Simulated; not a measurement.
Records of electronic-structure calculations.

## LiB (Imma): from the cell to its phonons

It takes space group Imma (No. 74, orthorhombic). Conventional cell: a = 3.071 Å, b = 6.101 Å, c = 5.631 Å, α = 90.00°, β = 90.00°, γ = 90.00°. Li has 6 B at 2.19 to 2.50 Å nearest. Nearest to B lie 2 B at 1.57 Å and 6 Li at 2.19 to 2.50 Å. Farther neighbours are not listed.

```yaml
method: DFT PBEsol, scalar-relativistic, plane waves, PAW; PAW set soft_1
program: unnamed code
settings_of_one_run: cutoff 420 eV, 16×16×16 k-mesh, 2×2×2 q-mesh, Methfessel-Paxton occupations, smearing width 0.2 eV, PAW set soft 1
cost: 5 runs, 9 min in all on 4 threads of Arm Neoverse V1, shared host (the runs of this entry)
notes: The program’s warnings: eigensolver not converged and phonon interpolation lacks quadrupole term. With no gap, or one that is small against the smearing, the frequencies hang on the k mesh and the smearing, most of all near Kohn anomalies. The PAW files were made for PBE and serve the other functionals too. A phonon run warned that its eigensolver left some bands unconverged in a pass. The q mesh stands for a supercell only 6.1 Å across, so branches between the solved wavevectors are rough. These are harmonic frequencies at zero temperature: anharmonic shifts, linewidths and thermal expansion are left out.
space_group_after_relaxation_within_0p01_a: Imma
volume_per_atom: 13.2 Å³
electronic_character: no gap on this mesh
highest_optical_mode_at_the_zone_centre_no_lo_to_term: 1343 cm⁻¹
lowest_optical_zone_centre_mode: 214 cm⁻¹
lowest_mode_on_the_q_mesh_acoustic_modes_at_gamma_apart: 10.5 cm⁻¹
highest_frequency_on_the_path_or_at_a_solved_wavevector: 1351 cm⁻¹
imaginary_modes_on_the_2x2x2_q_mesh: none
```

The structure is a minimum as far as tested: no mode is imaginary at the 5 irreducible wavevectors of the 2×2×2 mesh, and the softest away from the acoustic zeros lies at 10 cm⁻¹. The optical modes at Γ span 214 to 1343 cm⁻¹.

[Logs are printed without paths, hosts, clocks, repeated set-up lines and the standing remarks that a program may print on its own settings, such as how far it seeks lower states.]

[Hosts, paths, dates, database ids (printed as entryN), source tags and the programs' standing remarks are cut or masked in the printed files.]
